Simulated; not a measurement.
# NaFeF3: the g tensor from first principles

Aim: the g tensor that the resonance of NaFeF3 should show and the anisotropy of its spins, with the hyperfine coupling at the magnetic ion.

Program: an electronic-structure code. Level of theory: DFT, PBE+U, plane-wave PAW, PAW set soft_2, collinear spin, scalar-relativistic. Results are calculated unless marked as measured.

**1. The starting structure**

The structure is orthorhombic, space group Cmcm (No. 63). Conventional cell: a = 3.138 Å, b = 10.209 Å, c = 7.459 Å, α = 90.00°, β = 90.00°, γ = 90.00°. Nearest to Fe lie 6 F at 2.05 to 2.08 Å. Na has 8 F at 2.28 to 2.58 Å nearest. Nearest to F lie 2 Fe at 2.08 Å and 3 Na at 2.49 to 2.58 Å. Nearest to F lie 2 Fe at 2.05 Å and 2 Na at 2.28 Å. Farther neighbours and most contacts between anions are not listed.

The structure is an entry of the Crystallography Open Database.

The 2 Fe moments of the cell that is run start parallel. In a paramagnet exchange averages the ions' tensors into one line, which the cell's tensor stands for; it tells nothing where the spins pair up instead.

**2. Parallel moments first**

Parallel moments are the state that a strong field would give, and the simplest one in which the ions' g tensors add up.

Contents of input.yaml:

```yaml
crystal:
  lattice:
    - [1.56887, -5.10435, 0.0]
    - [1.56887, 5.10435, 0.0]
    - [0.0, 0.0, 7.45875]
  atoms:
    - { symbol: Fe, position: [0.0, 0.0, 0.0], spin: 4.0 }
    - { symbol: Fe, position: [0.0, 0.0, 0.5], spin: 4.0 }
    - { symbol: Na, position: [0.7457, 0.2543, 0.25] }
    - { symbol: Na, position: [0.2543, 0.7457, 0.75] }
    - { symbol: F, position: [0.3722, 0.6278, 0.0563] }
    - { symbol: F, position: [0.6278, 0.3722, 0.5563] }
    - { symbol: F, position: [0.6278, 0.3722, 0.9437] }
    - { symbol: F, position: [0.3722, 0.6278, 0.4437] }
    - { symbol: F, position: [0.0842, 0.9158, 0.25] }
    - { symbol: F, position: [0.9158, 0.0842, 0.75] }
magnetization:
  spin_polarized: true
kpoints:
  mp_grid: { grid: [6, 6, 3] }
scf:
  lower_state_search: "off"
  occupations: { method: fermi_dirac, width: 0.01 }
hamiltonian:
  xc: pbe
  hubbard: [{ species: Fe, l: d, u_eff: 4 }]
output:
  efg: { contact_densities: true, quadrupole_moments_barn: { Na: 0.104 } }
  forces: true
  eigenstates:
    nscf_kmesh: { grid: [6, 6, 3] }
    top_band: c50
    magnetocrystalline_anisotropy:
      directions:
# [... lines on directions and stored grids left out ...]
```

The run is started by

```
$ dft run input.yaml --threads 2 --pin off --max-ram 5120MiB --backend cpu --events-out ev --progress --plain --runs-dir out
```

Numbers of over 12 decimals in the logs are rounded to 6 here.

Log:

```text
[...]
Engine: dft, aarch64-unknown-linux-gnu
Pseudopotentials: kind: paw
Pseudopotential: Fe, paw, valence charge 16, recommended cutoff 420 eV (normal), Fe.paw
Pseudopotential: Na, paw, valence charge 9, recommended cutoff 420 eV (normal), Na.paw
Pseudopotential: F, paw, valence charge 7, recommended cutoff 420 eV (normal), F.paw
Functional definition: PBE
  parameter kappa = 0.804
  parameter beta = 0.066725
  exchange = pbe_x(kappa = kappa, mu = beta*pi^2/3)
  correlation = pbe_c(beta = beta)
Crystal: 10 atoms, lattice volume = 119.460 Å³
Basis set: ecut = 420 eV, 2333 PW (Γ), exchange–correlation on 72×72×100 points (8 copies of the dense FFT grid, shifted against one another)
Bands: 60, of which v1, the nominal top of the filled ones, is band 46 counted from 1 (45 counted from 0)
Symmetry: 8 space group operations
Space group: Cmcm (ITA 63), of the structure as read, at distance tolerance 4.9e-5 Å
[...]
atom   9  F      0.00000000    -0.08007574     0.00000000
  atom  10  F      0.00000000     0.08007574     0.00000000
  max |Σ_I F_I| component: 6.94e-17 eV/Å
--- PAW observables at the nuclei: V_zz in 10²¹ V/m², potentials from the cell's mean, atoms counted from 1 ---
  atom   1  Fe V_zz =   +18.207176   η = 0.7737   by run symmetry: allowed
            electrostatic potential = -3200.682000 V   contact ρ = 100552.588495 e/Å³   contact ρ_s (e/Å³): all electrons -4.132056, valence +4.747113
  atom   2  Fe V_zz =   +18.207176   η = 0.7737   by run symmetry: allowed
            electrostatic potential = -3200.682000 V   contact ρ = 100552.588495 e/Å³   contact ρ_s (e/Å³): all electrons -4.132056, valence +4.747113
[...]
--- Band table (eV; the first three rows and the last of 52) ---
[...]
Occupation matrices written to <dir>
Error: eigenstates: no magnetocrystalline anisotropy is made: a magnetisation across the run's, or on a Hubbard shell a current within its spins, of those that the spin–orbit coupling raises, lowers the energy: the state is no minimum against it. The table stands
[key lines of the parts left out:]
SCF converged after 23 iterations
Magnetization: 8.0000 μB (50.0000 up, 42.0000 down)
Free energy (F): -16788.507398 eV
Fermi energy:    7.295744 eV
```

Run time: 2 min. Hardware: 2 threads of Arm Neoverse V1, shared host; peak memory 0.85 GiB.

The cell carries 8.00 μB, but the spin-orbit pass declined: the parallel state is no minimum against a turn of the moments, as in an antiferromagnet. The run is repeated with a compensated pattern of the same cell; there g counts the ions' own orbital moments, each along its spin, and leaves out the ligands' share.

**3. Ground state and spin-orbit pass**

One collinear run gives the spin density, also at the nuclei; a second pass then couples the two spin channels by spin-orbit coupling for several directions of the moment, which gives orbital moments and direction energies. U = 4 eV on Fe is meant to offset the tendency of semilocal functionals to spread the spin.

input.yaml: that of step 2 with these lines changed.

```diff
@@ -7,3 +7,3 @@
     - { symbol: Fe, position: [0.0, 0.0, 0.0], spin: 4.0 }
-    - { symbol: Fe, position: [0.0, 0.0, 0.5], spin: 4.0 }
+    - { symbol: Fe, position: [0.0, 0.0, 0.5], spin: -4.0 }
     - { symbol: Na, position: [0.7457, 0.2543, 0.25] }
```

Log:

```text
[...]
Crystal: 10 atoms, lattice volume = 119.460 Å³
Basis set: ecut = 420 eV, 2333 PW (Γ), exchange–correlation on 72×72×100 points (8 copies of the dense FFT grid, shifted against one another)
Bands: 60, of which v1, the nominal top of the filled ones, is band 46 counted from 1 (45 counted from 0)
Symmetry: 4 space group operations
[...]
k-points: 34 of 108
[...]
Starting moments: Σ|m| = 8 μB on 2 of 10 sites
Starting magnetic order: altermagnet, d-wave, planar spin-momentum locking; spin-degenerate planes through Γ normal to [0 0 1], [1 -1 0] of the run's lattice
[...]
SCF iter   1: F=—  HF=-16820.370629 eV  |F-HF|=—  |Δ(HF+E_count)|=         —  Δρ=3.37e-1 (↑3.37e-1 ↓3.37e-1)  dr2=4.05e2  dr2_m=2.84e1  M=-0.000 μB ∫|m|=2.636 μB  β_m=0.30  ethr=3.10e-3  ⟨swp⟩=6.0  Hψ=14847  notcnv=0  defer=7
[...]
SCF iter  23: F=-16788.525681 eV  HF=-16788.525681 eV  |F-HF|=1.44e-8  |Δ(HF+E_count)|=   2.88e-8  Δρ=2.79e-6 (↑2.67e-6 ↓2.79e-6)  dr2=3.26e-8  dr2_m=3.97e-10  M=0.000 μB ∫|m|=7.901 μB  ethr=1.09e-10  ⟨swp⟩=11.0  Hψ=16967  notcnv=0
SCF 1 converged in 23 iterations: F = -16788.525681 eV  dr2 = 3.26e-8
[...]
NSCF: frozen V_eff on 34 k-points
Magnetocrystalline anisotropy: 0 of 34 k-points coupled
Magnetocrystalline anisotropy: 34 of 34 k-points coupled
SCF converged after 23 iterations
Magnetization: 0.0000 μB (46.0000 up, 46.0000 down)
Absolute magnetization: 7.9033 μB (∫|ρ↑−ρ↓|, with the PAW one-centre terms)
[...]
Per-site moments (μB) at R_I (Å): [(3.446420, 0.846975), (-3.446421, 0.846975), (-7.241671737579519e-9, 0.938796), (-7.241672009138831e-9, 0.938796), (0.055185, 0.859334), (-0.055186, 0.859334), (0.055185, 0.859334), (-0.055186, 0.859334), (-2.1586793511483076e-7, 0.846975), (-2.158679353192484e-7, 0.846975)]
Free energy (F): -16788.525681 eV
[...]
Internal energy: -16788.525681 eV  (E = F + TS)
E sigma→0 (E₀):  -16788.525681 eV
Fermi energy:    7.391374 eV
[...]
--- Forces (eV/Å), atoms counted from 1 ---
  atom   1  Fe     0.00000000     0.00000000     0.00000000
  atom   2  Fe     0.00000000     0.00000000     0.00000000
  atom   3  Na     0.00000000    -0.15655727    -0.00000195
  atom   4  Na     0.00000000     0.15655727     0.00000195
  atom   5  F      0.00000000     0.42565954     0.15664673
  atom   6  F      0.00000000    -0.42566041     0.15664957
  atom   7  F      0.00000000    -0.42565954    -0.15664673
  atom   8  F      0.00000000     0.42566041    -0.15664957
  atom   9  F      0.00000000    -0.04387262     0.00000022
  atom  10  F      0.00000000     0.04387262    -0.00000022
  max |Σ_I F_I| component: 5.55e-17 eV/Å
[...]
atom   1  Fe V_zz =   +18.376275   η = 0.7308   by run symmetry: allowed
[...]
atom   2  Fe V_zz =   +18.376403   η = 0.7308   by run symmetry: allowed
[...]
atom   5  F  V_zz =    -4.540930   η = 0.6656   by run symmetry: allowed
[...]
atom   6  F  V_zz =    -4.540955   η = 0.6656   by run symmetry: allowed
[...]
atom   7  F  V_zz =    -4.540930   η = 0.6656   by run symmetry: allowed
[...]
atom   8  F  V_zz =    -4.540955   η = 0.6656   by run symmetry: allowed
[...]
--- Band table (eV; the first three rows and the last of 68) ---
[...]
Occupation matrices written to <dir>
```

The job ended after 2.2 min (2 threads; peak memory 0.86 GiB).

The moments cancel in the cell; S = 2 on each ion. Fe (atom 2) has 6 F at 2.05 to 2.08 Å round it and 3.45 μB in its sphere.

The spin-orbit pass by direction; the orbital moments are those of the ions, each taken along its own spin and added:

| direction | energy (meV) | orbital moment (μB) | on atom 2 (μB) |
| --- | --- | --- | --- |
| [1 0 0] | 0.0000 | 0.2362 | 0.1181 |
| [0 1 0] | 0.3418 | 0.1896 | 0.0948 |
| [0 0 1] | 1.2730 | 0.1054 | 0.0527 |
| [1 1 0] | 0.1884 | 0.2127 | 0.1063 |
| [1 0 1] | 0.6318 | 0.1709 | 0.0855 |
| [0 1 1] | 0.8046 | 0.1475 | 0.1091 |
| [1 1 1] | 0.5427 | 0.1770 | 0.1121 |

With g(n) = 2.0023 + L(n)/S, L and S summed over the cell's ions (S = 4), fitted to a symmetric tensor and averaged over the point group, the principal values are:

| g | axis x | axis y | axis z |
| --- | --- | --- | --- |
| 2.0287 | 0.00 | 0.00 | 1.00 |
| 2.0497 | 0.00 | 1.00 | 0.00 |
| 2.0614 | 1.00 | 0.00 | 0.00 |

One ion alone (atom 2, its own sphere) gives 2.019, 2.060, 2.061. The cell's tensor averages over ions whose axes differ.

The direction energies per ion, fitted to a tensor and divided by S(S − 1/2), give D = +1.48 cm⁻¹ (+44.4 GHz), E = +0.23 cm⁻¹ (+6.89 GHz).

Isotropic hyperfine couplings from the spin density at the nuclei:

| atom | nucleus | atoms with this value | A_iso (MHz) |
| --- | --- | --- | --- |
| 1 | ⁵⁷Fe | 2 | -22.9 |

The ion's own value rests on core polarisation and comes out too small in this program at this level.

**4. Cost against result**

No level is known beforehand to be right for these quantities, so U, numerical settings and the positions are varied. Also left out: LDA, antiparallel, where the gap closes (under 0.06 eV), so that a single-ion reading fails.

Times are on 2 threads of Arm Neoverse V1, shared host.

| run | mesh | time | moment (μB) | g₁ | g₂ | g₃ | D (MHz) | A_iso ⁵⁷Fe (MHz) |
| --- | --- | --- | --- | --- | --- | --- | --- | --- |
| PBE+U Fe 4 eV | 6×6×3 | 2 min | 4.00 | - | - | - | - | -22.1 |
| PBE+U Fe 4 eV, antiparallel | 6×6×3 | 2.2 min | 3.45 (sphere) | 2.0287 | 2.0497 | 2.0614 | 44415 | -22.9 |
| PBE, antiparallel | 6×6×3 | 2.1 min | 3.38 (sphere) | 2.0261 | 2.0466 | 2.0591 | 53781 | -23.7 |
| PBE+U Fe 2 eV, antiparallel | 6×6×3 | 2.4 min | 3.42 (sphere) | 2.0271 | 2.0486 | 2.0606 | 48461 | -23.3 |
| PBE+U Fe 4 eV, relaxed positions, antiparallel | 6×6×3 | 2.5 min | 3.45 (sphere) | 2.0324 | 2.0523 | 2.0579 | 29299 | -22.8 |
| PBE+U Fe 4 eV, coarser mesh, antiparallel | 4×4×2 | 94 s | 3.45 (sphere) | 2.0287 | 2.0497 | 2.0615 | 44519 | -22.9 |

**5. Summary of results**

* spin: S = 2 on Fe, 6 F at 2.05 to 2.08 Å
* g: 2.0287, 2.0497, 2.0614
* D: +1.48 cm⁻¹ (+44.4 GHz)
* E: +0.23 cm⁻¹ (+6.89 GHz)
* A_iso on Fe, atom 1: -22.9 MHz (⁵⁷Fe)

In words: As a paramagnet of local spins, NaFeF3 has S = 2 on each ion and g = 2.0287, 2.0497, 2.0614, with D = +1.48 cm⁻¹ (+44.4 GHz) (PBE+U Fe 4 eV); the run puts the contact coupling on Fe at -23 MHz. The shift is positive: in a shell more than half full the orbital moment adds to the spin. D > 0: the spin prefers the plane across the main axis. The mean g shift is +0.042 at U = 0 eV, +0.043 at U = 2 eV and +0.044 at U = 4 eV. The run with coarser mesh moves g by 0.0001. Over the levels the principal g values move by up to 0.0031. Over the levels whose D holds up it spans +1.48 cm⁻¹ (+44.4 GHz) to +1.79 cm⁻¹ (+53.8 GHz). The ion's coupling is -22 MHz with parallel and -23 MHz with antiparallel moments. The difference is the field sent by the neighbours, and the disordered paramagnet lies between. Relaxing the positions moves the mean g by +0.0010 and D from 44415 to 29299 MHz. Orbital moments are counted in the atomic spheres alone. The contact coupling of a d ion comes from core polarisation, which the runs underestimate, at times by more than half, by the functional and perhaps by the program's treatment of the core; the orbital part of the hyperfine coupling isn't included. In a concentrated magnet the direction energies also hold anisotropic exchange.

[Logs are printed without paths, hosts, clocks, repeated set-up lines and the standing remarks that a program may print on its own settings, such as how far it seeks lower states.]

[Hosts, paths, dates, database ids (printed as entryN), source tags and the programs' standing remarks are cut or masked in the printed files.]

[A later check with an all-electron program, on Mn²⁺ in one crystal, gave about the same coupling, so for Mn the shortfall against experiment is probably not the program's treatment of the core; other ions were not checked so.]
